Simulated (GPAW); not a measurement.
# Core-hole calculation of the S K edge in TaS2 (R-3m), part 3 of 3

Aim: the near-edge shape at the S K edge of TaS2 (R-3m), and what the core hole does to it.

GPAW 26.7.0; X-ray absorption from dipole matrix elements to empty bands, plane-wave PAW LDA.

So far. Step 5 (Spectrum with XCH, S atom 2): Main maxima below 24 eV (height): 1.1 eV (1.10), 3.6 eV (1.79), 6.4 eV (1.17), 9.8 eV (1.40), 16.6 eV (0.91) and 21.6 eV (0.94).  Step 5 (Spectrum with XCH, S atom 2): The total-energy difference is 2473.55 eV. One term is added: -16.82 eV, since the hole is spin-paired here and a spin-polarised one costs that much less in the free atom (computed apart). The photon energy is then 2456.73 eV.

The database entry behind the starting cell has ideal inner coordinates that were not refined, so it need not match the best structure at ambient conditions.

## (7) Spectrum with XCH, S atom 2

A smaller cell brings the holes closer; here they are 3.3 Å apart.

Changed against the first core-hole run: supercell atoms from 9 to 3; the field's mesh follows (4×4×4 to 7×7×7).

xas.py

```python
import numpy as np
from ase import Atoms
from ase.parallel import parprint, paropen
from gpaw import GPAW, PW, FermiDirac, Mixer, MixerDif, setup_paths
from gpaw.test import gen
setup_paths.insert(0, '.')
gen('S', name='fch1s', xcname='LDA', corehole=(1, 0, 1), write_xml=True)
from gpaw.mpi import world
world.barrier()

atoms = Atoms('TaS2',
    cell=[[3.32, 0, 0],
     [-1.66, -2.87520434, 0],
     [0, 1.91680289, -6.09666667]],
    scaled_positions=[[0, 0, 0],
     [0.25, 0.5, 0.75],
     [0.75, 0.5, 0.25]],
    pbc=True)
atoms.calc = calc = GPAW(legacy_gpaw=True, mode=PW(430, force_complex_dtype=True), xc='LDA', setups={1: 'fch1s'},
    kpts={'size': (7, 7, 7), 'gamma': True}, occupations=FermiDirac(0.1),
    charge=-1, mixer=Mixer(0.1, 5, 50), maxiter=150,
    convergence={'density': 0.0001, 'eigenstates': 1e-6}, txt='scf.txt')
energy = atoms.get_potential_energy() + calc.get_reference_energy()
ef = calc.get_fermi_level()
out = dict(energy=energy, fermi=ef, forces=atoms.get_forces().tolist())
parprint(f'all-electron energy {energy:.4f} eV, Fermi level {ef:.4f} eV')
ev = np.array([[calc.get_eigenvalues(k, s) for k in range(len(calc.get_ibz_k_points()))] for s in range(calc.get_number_of_spins())])
out['homo'], out['lumo'], out['counts'] = ev[ev < ef].max(), ev[ev > ef].min(), sorted(set((ev < ef).sum((0, 2)).tolist()))
out['filled'] = (ev[:, 0] < ef).sum(1).tolist()

from ase.units import Ha
from gpaw.xas import dipole_matrix_elements
nb = int(calc.get_number_of_electrons() / 2) + 43
top = nb
nscf = calc.fixed_density(kpts={'size': (9, 9, 9), 'gamma': True},
    convergence={'eigenstates': 1.0}, txt='nscf.txt')
nscf.diagonalize_full_hamiltonian(nbands=nb)
cell = atoms.cell.array
ops = [cell.T @ U.T @ np.linalg.inv(cell.T) for U in nscf.wfs.kd.symmetry.op_scc]
E = np.arange(-6, 34, 0.1)
fwhm = np.interp(E, [4, 25], [0.9, 3.5])
Y, X, zero, highest = 0, 0, 1e9, 1e9
for spin in range(nscf.get_number_of_spins()):
    wfs = nscf.wfs
    mine = wfs.bd.get_slice()  # this rank's bands
    A = dipole_matrix_elements(wfs.setups[1])
    eps = np.zeros((wfs.kd.nibzkpts, nb))
    d = np.zeros((3, A.shape[1], wfs.kd.nibzkpts, nb), complex)
    for kpt in wfs.kpt_u:
        if kpt.s == spin and 1 in kpt.P_ani:
            eps[kpt.k, mine] = kpt.eps_n * Ha
            d[:, :, kpt.k, mine] = (kpt.weight * wfs.nspins / 2) ** 0.5 * np.inner(A, kpt.P_ani[1])
    world.sum(eps)
    world.sum(d)
    T = np.einsum('amkn,bmkn->abkn', d, d.conj()).real
    T = sum(np.einsum('ai,ijkn,bj->abkn', R, T, R) for R in ops) / len(ops)
    empty = eps > ef
    zero, highest = min(zero, eps[empty].min()), min(highest, eps[:, top - 1].min())
    lines = [(eps, T, empty)] if spin == 0 else lines + [(eps, T, empty)]
for eps, T, empty in lines:
    f = np.einsum('aakn->akn', T).reshape(3, -1)
    x = eps.ravel() - zero
    w = np.interp(x, E, fwhm) / 2.35482
    g = np.exp(-0.5 * ((E[:, None] - x) / w) ** 2) / (w * (2 * np.pi) ** 0.5)
    Y = Y + (f * empty.ravel()) @ g.T
    X = X + (f * ~empty.ravel()) @ g.T
out.update(E=E.round(2).tolist(), xas=Y.tolist(), xes=X.tolist(), zero=zero, valid=highest - zero, nk=len(eps), nb=nb)
for i in range(0, len(E), 10):
    parprint(f'{E[i]:7.2f}', *(f'{v:10.3e}' for v in Y[:, i]))
import json
with paropen('out.json', 'w') as f:
    json.dump(out, f)
```

Launch:

```console
$ OMP_NUM_THREADS=1 mpirun -n 4 gpaw python xas.py
```

Numbers of over 12 decimals in the logs are rounded to 6 here.

What it wrote:

```text
Input parameters:
  charge: -1
  convergence: {density: 0.0001,
                eigenstates: 1e-06}
  kpts: {gamma: True,
         size: (7, 7, 7)}
  maxiter: 150
  mixer: {backend: pulay,
          beta: 0.1,
          method: separate,
          nmaxold: 5,
          weight: 50}
  mode: {ecut: 430.0,
         force_complex_dtype: True,
         name: pw}
  occupations: {fixmagmom: False,
[...]
*p    :     0.277888
*d    :     0.000000
--------------------------------

Diagonalizing with gridspacing h=0.050

state   all-electron     PAW
-------------------------------
3s:      -1.141348    -1.142157
3p:      -0.722112    -0.722797
*d:                   -0.153507
*f:                   -0.016109
-------------------------------
all-electron energy -443121.4489 eV, Fermi level 8.0136 eV
[...]
32.00  2.309e-06  2.309e-06  3.472e-06
  33.00  2.545e-06  2.544e-06  3.651e-06
[key lines of the parts left out:]
Converged after 16 iterations.
Dipole moment: (-0.004227, 0.063130, -0.249924) |e|*Ang
Free energy:    -35.011131
Fermi level: 8.01357
```

Wall time 1.8 min (4 MPI ranks of Intel Xeon 6975P-C (Granite Rapids), shared host); peak memory 0.41 GiB; 7.2 min of CPU time.

These settings depart from the first run's and aren't meant as converged.

Against the first run the r.m.s. difference is 20 %. Another feature, at 8.6 eV (1.61), becomes the highest below 16 eV; the one at 3.6 eV (1.79) is now at 3.3 eV (1.21).

| E (eV) | first run | this run |
| --- | --- | --- |
| -2.0 | 0.00 | 0.00 |
| -0.5 | 0.10 | 0.10 |
| 1.0 | 1.10 | 1.00 |
| 2.5 | 0.68 | 0.78 |
| 4.0 | 1.49 | 1.20 |
| 5.5 | 0.86 | 1.45 |
| 7.0 | 0.99 | 0.97 |
| 8.5 | 1.28 | 1.60 |
| 10.0 | 1.39 | 1.40 |
| 11.5 | 1.13 | 0.88 |
| 13.0 | 0.79 | 0.64 |
| 14.5 | 0.69 | 0.71 |
| 16.0 | 0.88 | 0.90 |
| 17.5 | 0.88 | 0.85 |
| 19.0 | 0.87 | 0.88 |
| 20.5 | 0.92 | 0.96 |
| 22.0 | 0.94 | 0.94 |
| 23.5 | 0.83 | 0.76 |
| 25.0 | 0.69 | 0.65 |
| 26.5 | 0.68 | 0.70 |
| 28.0 | 0.77 | 0.76 |
| 29.5 | 0.86 | 0.84 |
| 31.0 | 0.96 | 0.95 |

## (8) With and without the hole

Both curves are counted from their own zero, so only the shift of weight within the empty states shows.

| E (eV) | no hole | XCH |
| --- | --- | --- |
| -2.0 | 0.00 | 0.00 |
| -1.0 | 0.00 | 0.00 |
| 0.0 | 0.38 | 0.52 |
| 1.0 | 1.22 | 1.10 |
| 2.0 | 0.94 | 0.76 |
| 3.0 | 0.60 | 1.08 |
| 4.0 | 1.61 | 1.49 |
| 5.0 | 0.93 | 0.85 |
| 6.0 | 0.78 | 1.06 |
| 7.0 | 1.21 | 0.99 |
| 8.0 | 0.97 | 1.09 |
| 9.0 | 1.15 | 1.35 |
| 10.0 | 1.32 | 1.39 |
| 11.0 | 1.36 | 1.24 |
| 12.0 | 1.29 | 1.02 |
| 13.0 | 1.02 | 0.79 |
| 14.0 | 0.78 | 0.68 |
| 15.0 | 0.71 | 0.75 |
| 16.0 | 0.81 | 0.88 |
| 17.0 | 0.90 | 0.91 |
| 18.0 | 0.86 | 0.86 |
| 19.0 | 0.84 | 0.87 |
| 20.0 | 0.87 | 0.91 |
| 21.0 | 0.90 | 0.93 |
| 22.0 | 0.91 | 0.94 |
| 23.0 | 0.89 | 0.88 |
| 24.0 | 0.82 | 0.78 |
| 25.0 | 0.72 | 0.69 |
| 26.0 | 0.65 | 0.67 |
| 27.0 | 0.63 | 0.71 |
| 28.0 | 0.66 | 0.77 |
| 29.0 | 0.69 | 0.83 |
| 30.0 | 0.73 | 0.89 |
| 31.0 | 0.77 | 0.96 |
| 32.0 | 0.83 | 1.04 |

With each curve scaled to its own mean, the area from −2 to 6 eV with the hole is 6.3 against 6.0, and the centre of weight from −1 to 20 eV moves by -0.1 eV (first and strongest maxima below 20 eV: 1.1 eV (1.22), 4.1 eV (1.61) and 11.2 eV (1.36) without the hole, 1.1 eV (1.10), 3.6 eV (1.79), 6.4 eV (1.17) and 9.8 eV (1.40) with it); the shape changes all the same, by 18 % r.m.s.

## (9) Results

```json
{
  "absorber and edge": "S K, atom 2 of the ground-state input (counted from 1)",
  "surroundings": "3 Ta at 2.45 Å (pyramidal, site symmetry 3m)",
  "highest intensity below 16 eV": "3.6 eV above the zero, height 1.79",
  "photon energy of the zero, with the added terms": "2456.7 eV (raw 2473.6 eV; LDA puts this hole about 9 eV below PBE, itself good to a few eV)"
}
```

**Reading.** The S K edge of atom 2, with 3 Ta at 2.45 Å (pyramidal, site symmetry 3m), has its highest intensity of the first 16 eV at 3.6 eV above the zero, near 2460 eV in photon energy (LDA puts this hole about 9 eV below PBE, itself good to a few eV), 1.8 times the mean level of the first 20 eV (Gaussian full width 0.9 eV up to 4 eV, rising linearly to 3.5 eV at 25 eV). With each curve scaled to its own mean, the area from −2 to 6 eV with the hole is 6.3 against 6.0, and the centre of weight from −1 to 20 eV moves by -0.1 eV (first and strongest maxima below 20 eV: 1.1 eV (1.22), 4.1 eV (1.61) and 11.2 eV (1.36) without the hole, 1.1 eV (1.10), 3.6 eV (1.79), 6.4 eV (1.17) and 9.8 eV (1.40) with it); the shape changes all the same, by 18 % r.m.s. A cell with holes 3.3 Å apart changes the curve by 20 % r.m.s. (19 % after the best shift). At the S K edge of atom 2 polarisation matters most near 3.5 eV, where the curves differ by 1.3 on this scale. The primitive cell holds an odd number of electrons, so a spin-paired run has to come out metallic; that is right for a metal, but some such compounds are magnetic or distorted insulators. The holes are only 5.8 Å apart, so the shape is probably not converged with cell size; no larger cell was run here. The mesh is coarse (0.26 Å⁻¹ between points), so small maxima may be mesh ripples. The structure is a published determination, not relaxed.

[Banner, clock and machine lines of the logs are left out without a mark of their own.]

[Logs are printed without paths, hosts, clocks, repeated set-up lines and the standing remarks that a program may print on its own settings, such as how far it seeks lower states.]

[Hosts, paths, dates, database ids (printed as entryN), source tags and the programs' standing remarks are cut or masked in the printed files.]

[Lists of maxima count a maximum above −3 eV only where it reaches 4 % of the highest in the window and stands out from its surroundings by 2 % of it (1.5 % where it reaches 55 %); shoulders and weaker maxima are passed over, and of the rest the first, up to two pre-edge ones and the few strongest are named.]
